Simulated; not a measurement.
**La2O3 (P-3m1):H_i (+1), local modes and isotope shifts**

Aim: the vibrational modes that H_i brings to La2O3 (P-3m1) at charge +1. Model: a cell of 90 host atoms with 1 H put in, relaxed beforehand.

Program: an electronic-structure code. Level of theory: plane-wave PAW DFT, PBE; finite-displacement force constants among the atoms nearest to a defect, the others at rest; PAW set soft_1. Results are calculated unless marked as measured.

### Step 1. The starting structure

The cell holds 91 atoms: 36 La, 54 O and 1 H. Its edges and angles: a = 11.822 Å, b = 11.822 Å, c = 12.376 Å, α = 90.0°, β = 90.0°, γ = 120.0°. It derives from La2O3 (space group P-3m1). Nearest the centre at fractional (0.611, 0.722, 0.438): H91 at 1.12 Å, O90 at 1.42 Å, La51 at 1.54 Å, O44 at 2.32 Å, O84 at 2.33 Å, La47 at 3.07 Å, La87 at 3.07 Å, O60 at 3.13 Å. The cell carries charge +1.

The cell's shortest repeat is 11.8 Å.

### Step 2. Vibrational modes, charge +1

Forces under small displacements give the force constants. A mode that lives on the defect needs only the atoms around it, at up to six displacements each.

The 8 atoms nearest to the defect's light atom are displaced in turn, the others stay at rest.

phon.qp1/input.yaml reads:

```yaml
crystal:
  lattice:
    - [11.82171805, -9.0e-08, 0.0]
    - [-5.91085895, 10.23790819, 0.0]
    - [0.0, 0.0, 12.37571901]
  atoms:
    - { symbol: La, position: [0.22043403934, 0.11297358231, 0.37612705551] }
    - { symbol: La, position: [0.10966978052, 0.22407613836, 0.12484230527] }
[... 7 atom lines left out ...]
    - { symbol: O, position: [0.0034882067, 0.00123554385, 0.49740706176] }
    - { symbol: La, position: [0.22310624065, 0.44624178854, 0.37695288783] }
[... 6 atom lines left out ...]
    - { symbol: O, position: [0.22190319102, 0.44569022766, 0.67606852253] }
[... 2 atom lines left out ...]
    - { symbol: La, position: [0.22039531034, 0.77686167516, 0.37609443916] }
[... 8 atom lines left out ...]
    - { symbol: O, position: [0.00352959486, 0.67165240626, 0.49739951521] }
    - { symbol: La, position: [0.55673071833, 0.11310554597, 0.37606693431] }
[... 9 atom lines left out ...]
    - { symbol: La, position: [0.54724502841, 0.42994596324, 0.3733877527] }
    - { symbol: La, position: [0.44576456321, 0.55762132826, 0.12557096489] }
    - { symbol: O, position: [0.55278503463, 0.44138416568, 0.17780937004] }
    - { symbol: O, position: [0.45221912011, 0.5608473401, 0.32962927047] }
[... 2 atom lines left out ...]
    - { symbol: La, position: [0.43999588653, 0.5546816467, 0.62639240801] }
    - { symbol: O, position: [0.55552913512, 0.44683940868, 0.67535608286] }
    - { symbol: O, position: [0.44384231761, 0.55662955031, 0.82155884335] }
    - { symbol: O, position: [0.33237674182, 0.32993322753, 0.497370738] }
    - { symbol: La, position: [0.54705738482, 0.7867771808, 0.37339487004] }
[... 1 atom line left out ...]
    - { symbol: O, position: [0.55272784425, 0.78086928308, 0.1778407247] }
    - { symbol: O, position: [0.44034209192, 0.89318091606, 0.31902509939] }
[... 2 atom lines left out ...]
    - { symbol: La, position: [0.44273420478, 0.89077501445, 0.62500630544] }
    - { symbol: O, position: [0.55552282411, 0.77808723834, 0.67529814041] }
[... 1 atom line left out ...]
    - { symbol: O, position: [0.33235918472, 0.6719731132, 0.49729741923] }
    - { symbol: La, position: [0.88746955442, 0.11069223391, 0.37688282528] }
[... 6 atom lines left out ...]
    - { symbol: O, position: [0.88788537151, 0.11172084, 0.67614408523] }
[... 1 atom line left out ...]
    - { symbol: O, position: [0.66162590574, 0.00123154898, 0.49722715751] }
[... 3 atom lines left out ...]
    - { symbol: O, position: [0.77307261737, 0.56038613832, 0.32911639363] }
[... 2 atom lines left out ...]
    - { symbol: La, position: [0.77895931311, 0.55466578342, 0.62642776732] }
[... 2 atom lines left out ...]
    - { symbol: O, position: [0.66175398501, 0.32989933445, 0.49729126133] }
    - { symbol: La, position: [0.90316279997, 0.78622790724, 0.37341693127] }
    - { symbol: La, position: [0.77601914952, 0.88801054069, 0.12551731835] }
    - { symbol: O, position: [0.89198159914, 0.7806973965, 0.17778937253] }
    - { symbol: O, position: [0.77290929172, 0.88183784174, 0.32929653285] }
[... 2 atom lines left out ...]
    - { symbol: La, position: [0.77895829119, 0.89366160788, 0.62641791655] }
    - { symbol: O, position: [0.88671750149, 0.77805739218, 0.67540747383] }
    - { symbol: O, position: [0.77695430318, 0.88975323496, 0.82161706975] }
    - { symbol: O, position: [0.6664529236, 0.66772788361, 0.50786693443] }
    - { symbol: H, position: [0.66475728952, 0.66742795819, 0.42937059583] }
  host:
    repeats: [3, 3, 2]
    atoms:
      - { symbol: La, position: [0.66666667, 0.33333333, 0.75262921] }
      - { symbol: La, position: [0.33333333, 0.66666667, 0.24737079] }
      - { symbol: O, position: [0.66666667, 0.33333333, 0.35468773] }
      - { symbol: O, position: [0.33333333, 0.66666667, 0.64531227] }
      - { symbol: O, position: [0.0, 0.0, 0.0] }
total_charge: 1
basis:
  ecutwfc: 420
  xc_grid: 2
hamiltonian:
  xc: pbe
  pseudopotentials: { kind: paw, paw: { folder: soft_1 } }
kpoints:
  mp_grid: { grid: [1, 1, 1] }
scf:
  occupations: { method: fermi_dirac, width: 0.01 }
  max_iter: 100
output: {}
checkpoint:
  read: "../qp1.relax_smeared.run"
  write: "../phon.qp1.run"
  compress: false
  write_wavefunctions: false
  write_every: 100000
phonons:
  supercell: [1, 1, 1]
  displaced_sites: [40, 43, 50, 73, 80, 83, 89, 90]
```

Launch:

```console
$ dft run input.yaml --threads 4 --pin off --max-ram 11304MiB --backend cpu --events-out ev --progress --plain --runs-dir out
```

Numbers of over 12 decimals in the logs are rounded to 6 here.

The log of the run:

```text
[... repeated set-up lines and file paths are left out, and long positions are rounded to six places ...]
Engine: dft, aarch64-unknown-linux-gnu
Pseudopotentials: kind: paw
Pseudopotential: La, paw, valence charge 11, recommended cutoff 420 eV (normal), soft_1/La.paw
Pseudopotential: O, paw, valence charge 6, recommended cutoff 420 eV (normal), soft_1/O.paw
Pseudopotential: H, paw, valence charge 1, recommended cutoff 420 eV (normal), soft_1/H.paw
Functional definition: PBE
  parameter kappa = 0.804
  parameter beta = 0.066725
  exchange = pbe_x(kappa = kappa, mu = beta*pi^2/3)
  correlation = pbe_c(beta = beta)
Crystal: 91 atoms, lattice volume = 1497.829 Å³
Basis set: ecut = 420 eV, 29333 PW (Γ), exchange–correlation on 160×160×180 points (8 copies of the dense FFT grid, shifted against one another)
Bands: 451, of which v1, the nominal top of the filled ones, is band 360 counted from 1 (359 counted from 0)
Symmetry: 1 space group operations
k-points: 1
Non-local potential: La, projectors of the file, l = 0: 3, l = 1: 2, l = 2: 2, l = 3: 3
Non-local potential: O, projectors of the file, l = 0: 2, l = 1: 2, l = 2: 1
Non-local potential: H, projectors of the file, l = 0: 2, l = 1: 1
PAW form: soft (Blöchl's): semilocal exchange-correlation on the pseudo side does not see the compensation charge
PAW one-centre angular grid: La, 590 points (default); XC on 64 Gauss nodes
PAW one-centre angular grid: O, 110 points (default); XC on 64 Gauss nodes
PAW one-centre angular grid: H, 110 points (default); XC on 64 Gauss nodes
Initial density: read from a saved state, or passed on in memory by an earlier SCF of this step, an earlier step, the calling program or the single point that the run made first
Initial wavefunctions: those read from a saved state, or passed on in memory by an earlier step or the calling program
Functional: x = pbe(κ = 0.804, μ = 0.219515), c = pbe(β = 0.066725)
iter 1 solved again at ethr=1.93e-12 eV; its pass at ethr=3.10e-3 eV (dr2=1.39e-8 eV) is discarded
SCF iter   1: F=—  HF=-255851.834912 eV  |F-HF|=—  |Δ(HF+E_count)|=         —  Δρ=1.24e-6  dr2=1.38e-8  ethr=1.93e-12  ⟨swp⟩=3.0  Hψ=1627  notcnv=0
preconditioner: auto → Resta (q_TF=auto, 2.415 Å⁻¹)  ε∞=4.8  [insulator: Δε(μ)=3.841 eV  Ē_g=12.472 eV  σ=0.010 eV  W_gap=1.00  n_scr=362 (ndim 8)  ℏωp=24.4 eV  f_vac=0.022  D(μ)=0.00/eV (n_scr^D=0)  ε∞_Penn≈4.8]
SCF iter   2: F=—  HF=-255851.834912 eV  |F-HF|=—  |Δ(HF+E_count)|=   1.11e-8  Δρ=7.47e-7  dr2=6.13e-9  ethr=1.92e-12  ⟨swp⟩=2.0  Hψ=454  notcnv=0
SCF iter   3: F=—  HF=-255851.834912 eV  |F-HF|=—  |Δ(HF+E_count)|=   8.38e-9  Δρ=2.32e-7  dr2=7.39e-10  ethr=1.00e-12  ⟨swp⟩=2.0  Hψ=775  notcnv=0
SCF iter   4: F=—  HF=-255851.834912 eV  |F-HF|=—  |Δ(HF+E_count)|=  2.91e-11  Δρ=1.00e-7  dr2=1.30e-10  ethr=1.00e-12  ⟨swp⟩=1.0  Hψ=451  notcnv=0
SCF iter   5: F=-255851.834912 eV  HF=-255851.834912 eV  |F-HF|=1.46e-10  |Δ(HF+E_count)|=  5.82e-11  Δρ=2.97e-8  dr2=1.32e-11  ethr=1.00e-12  ⟨swp⟩=4.0  Hψ=1497  notcnv=0
SCF 1 converged in 5 iterations: F = -255851.834912 eV  dr2 = 1.32e-11
[...]
SCF 2 converged in 9 iterations: F = -255851.834884 eV  dr2 = 4.83e-12
[...]
SCF 3 converged in 8 iterations: F = -255851.834893 eV  dr2 = 4.64e-13
[...]
SCF 4 converged in 10 iterations: F = -255851.834883 eV  dr2 = 5.82e-13
[...]
SCF 5 converged in 8 iterations: F = -255851.834887 eV  dr2 = 4.55e-13
[...]
SCF 6 converged in 10 iterations: F = -255851.834891 eV  dr2 = 4.26e-13
[...]
SCF 7 converged in 8 iterations: F = -255851.834900 eV  dr2 = 5.77e-13
[...]
SCF 8 converged in 10 iterations: F = -255851.834863 eV  dr2 = 4.52e-12
[...]
SCF 9 converged in 8 iterations: F = -255851.834869 eV  dr2 = 3.60e-13
[...]
SCF 10 converged in 10 iterations: F = -255851.834874 eV  dr2 = 3.36e-12
[...]
SCF 11 converged in 8 iterations: F = -255851.834873 eV  dr2 = 4.67e-13
[...]
SCF 12 converged in 10 iterations: F = -255851.834880 eV  dr2 = 2.93e-12
[...]
SCF 13 converged in 8 iterations: F = -255851.834877 eV  dr2 = 5.72e-13
[...]
SCF 14 converged in 10 iterations: F = -255851.834877 eV  dr2 = 2.12e-12
[...]
SCF 45 converged in 8 iterations: F = -255851.834861 eV  dr2 = 3.79e-13
[...]
SCF 46 converged in 10 iterations: F = -255851.834875 eV  dr2 = 3.27e-12
[...]
SCF 47 converged in 8 iterations: F = -255851.834872 eV  dr2 = 3.74e-13
[...]
SCF 48 converged in 10 iterations: F = -255851.834880 eV  dr2 = 3.27e-12
[...]
SCF 49 converged in 8 iterations: F = -255851.834877 eV  dr2 = 4.66e-13
SCF converged after 5 iterations
Free energy (F): -255851.834912 eV
Harris-Foulkes:  -255851.834912 eV  (|F-HF|=1.46e-10)
Internal energy: -255851.834912 eV  (E = F + TS)
E sigma→0 (E₀):  -255851.834912 eV
Fermi energy:    11.316826 eV
--- Per-component energies (eV) ---
  E_band       = -341.378928
  E_kinetic    = 15845.709413
  E_local      = -27335.913654  (includes V_loc(G=0)·N_el)
  E_nonlocal   = 5960.615563
  E_hartree    = 10190.841479
  E_xc         = -9072.594137
  E_vxc        = -10233.939179  (∫ρ·V_xc dr)
  E_paw        = -203776.525310  (= ΣΔE_a)
  E_vpaw       = -4959.573620  (= ΣTr[D̂ρ^β])
  E_aug_tail   = 0.039655  (compensation charges beyond the density's cutoff)
  E_ewald      = -47664.007922
  E_smearing   = -0.000000  (= −TS)
  E_closure    = -0.000000  (closes the sum)
  E_deformation_potential = 20.200672  (in the stress; not in F)
  Σ components = -255851.834912   (vs F -255851.834912, Δ=0.00e0)
--- Forces (eV/Å), atoms counted from 1 ---
  atom   1  La    -0.00036787     0.00057772     0.00081110
  atom   2  La    -0.00094769     0.00028639     0.00046779
  [... 41 atoms left out ...]
  atom  44  O     -0.00178197    -0.00068795    -0.00178822
  [... 2 atoms left out ...]
  atom  47  La    -0.00061980    -0.00021681    -0.00021560
  [... 3 atoms left out ...]
  atom  51  La    -0.00135780     0.00014907     0.00058884
  [... 6 atoms left out ...]
  atom  58  O      0.00033912    -0.00055366    -0.00066369
  [... 1 atom left out ...]
  atom  60  O      0.00020536    -0.00033951    -0.00015240
  [... 9 atoms left out ...]
  atom  70  O      0.00053627     0.00004400     0.00029673
  [... 13 atoms left out ...]
  atom  84  O     -0.00017364     0.00077149    -0.00066461
  [... 2 atoms left out ...]
  atom  87  La    -0.00012151     0.00056329    -0.00066192
  [... 2 atoms left out ...]
  atom  90  O     -0.00081690     0.00066202     0.00905707
  atom  91  H      0.00036380    -0.00009476    -0.00600245
  max |Σ_I F_I| component: 3.18e-6 eV/Å
--- Band table (eV) ---
  k-point 0: bands = ["-20.4324", "-20.3504", "-20.3231", "-20.3225", [... 443 left out ...] "14.6109", "14.6182", "14.6183", "14.6217"]
--- Phonons: 48 displaced members + reference (amplitude 0.0025 Å, Σ member SCF iterations 424) ---
  symmetry images taken by strict's conditions (phonons.symmetry_images: auto; settled by no image being taken that strict refuses)
  force constants formed among 8 of 91 sites (La 40, O 43, La 50, O 73, La 80, O 83, O 89, H 90); the other 83 at rest. The modes move the named sites alone.
  the frequencies, the zero-point energy and the sums are of the block with the acoustic sum rule laid on its rows. Row sums over every site: 2.9e-4 eV/Å² at the most
  transpose residual: 2.2e-4 eV/Å²
  largest component of a force at the reference: 9.1e-3 eV/Å on a named site, 2.7e-3 eV/Å on a site at rest
  frequencies among the named sites at Γ of the cell (cm⁻¹): 110.88 116.41 121.95 127.50 127.68 132.42 144.51 144.56 193.20 211.33 212.35 240.20 305.28 307.13 335.69 336.71 337.55 352.54 381.03 420.48 421.25 663.56 691.66 3623.55
  unstable modes among the named sites: 0
  frequencies as built, with no sum rule (cm⁻¹): 110.88 116.41 121.95 127.50 127.68 132.42 144.51 144.56 193.20 211.33 212.35 240.19 305.27 307.13 335.69 336.71 337.54 352.54 381.02 420.48 421.25 663.55 691.66 3623.54
  zero-point energy: 0.623606 eV/cell   skipped modes (ω ≤ 0): 0
  not written: the harmonic force-constant file, the file of eigenvectors (these modes' are written with the force constants), the density of states and the dispersion, which are of every site
```

It took 18 min on 4 threads of Arm Neoverse V1, shared host; peak memory 2.4 GiB.

Frequencies (cm⁻¹): 111, 116, 122, 128, 128, 132, 145, 145, 193, 211, 212, 240, 305, 307, 336, 337, 338, 353, 381, 420, 421, 664, 692, 3624.

The highest modes, neighbours within 0.3 cm⁻¹ together, with the atoms that hold the largest share of the mass-weighted motion:

```csv
mode (cm⁻¹),modes,mostly on,share
3624,1,H91,0.94
692,1,H91,0.96
664,1,H91,0.94
421,1,3 O atoms,0.96
420,1,2 O atoms,0.93
381,1,4 O atoms,0.99
353,1,3 O atoms,0.98
338,1,2 O atoms,0.93
337,1,4 O atoms,0.95
336,1,3 O atoms,0.95
307,1,3 O atoms,0.94
305,1,4 O atoms,0.96
```

Displacements in the mode at 3624 cm⁻¹, the longest set to 1:

```csv
atom,x,y,z
H91,0.02,0.00,1.00
O90,0.00,0.00,-0.06
```

The same force constants with one atom's mass changed (harmonic; one of equivalent atoms and modes; a selection: the three modes with most weight on each atom were tried, and rows pass where the shift fits the atom's share). 0.113 u is the muon, whose zero-point motion makes the harmonic value poor.

```csv
atom,mass (u),new mass (u),mode (cm⁻¹),with the new mass (cm⁻¹),old over new
H91,1.008,0.113,3624,10515,0.345
H91,1.008,0.113,692,2026,0.341
H91,1.008,0.113,664,1937,0.343
H91,1.008,2.014,3624,2639,1.373
H91,1.008,2.014,692,504,1.374
H91,1.008,2.014,664,487,1.363
H91,1.008,3.016,3624,2217,1.634
H91,1.008,3.016,692,441,1.568
O44,15.999,17.999,421,408,1.034
O44,15.999,17.999,336,321,1.045
O44,15.999,17.999,305,294,1.038
O90,15.999,17.999,240,229,1.049
O90,15.999,17.999,212,204,1.044
O90,15.999,17.999,211,202,1.043
```

### Step 3. What came out

* atoms displaced: 8
* highest modes: 3624, 692, 664, 421 cm⁻¹
* highest mode lies on: H91, share 0.94

In words: The highest mode among the displaced atoms lies at 3624 cm⁻¹, with a share of 0.94 on H91. More than 3 % above the host's highest zone-centre mode (537 cm⁻¹, from a linear-response run of the host's unit cell, which may be at another functional or a lower cutoff, so it is good to some per cent) lie 3624 cm⁻¹ (H91), 692 cm⁻¹ (H91), 664 cm⁻¹ (H91). A mode above the host's spectrum can't spread into the crystal, and holding atoms can only lower the highest mode, so that one is local unless the host has higher modes off the zone centre. In the relaxed cell the nearest neighbours of H91 are O90 at 0.97 Å, O44 at 2.50 Å and O84 at 2.52 Å. Deuterium moves the 3624 cm⁻¹ mode to 2639 cm⁻¹, a ratio of 1.373 against √2 = 1.414 for a hydrogen on a fixed wall. These values are harmonic: anharmonicity lowers a free stretch of hydrogen by some per cent, and for hydrogen in a short hydrogen bond or a bridge it is much larger. Limits: harmonic modes at zero temperature, the far atoms held, one cell of 91 atoms sampled at the zone centre, and PBE's own bond lengths, which move frequencies by a few per cent.

[Logs are printed without paths, hosts, clocks, repeated set-up lines and the standing remarks that a program may print on its own settings, such as how far it seeks lower states.]

[Hosts, paths, dates, database ids (printed as entryN), source tags and the programs' standing remarks are cut or masked in the printed files.]

[For some hosts the program warned that the k-mesh of the response run may be too coarse for force constants and the static dielectric constant; such warnings are not shown here.]
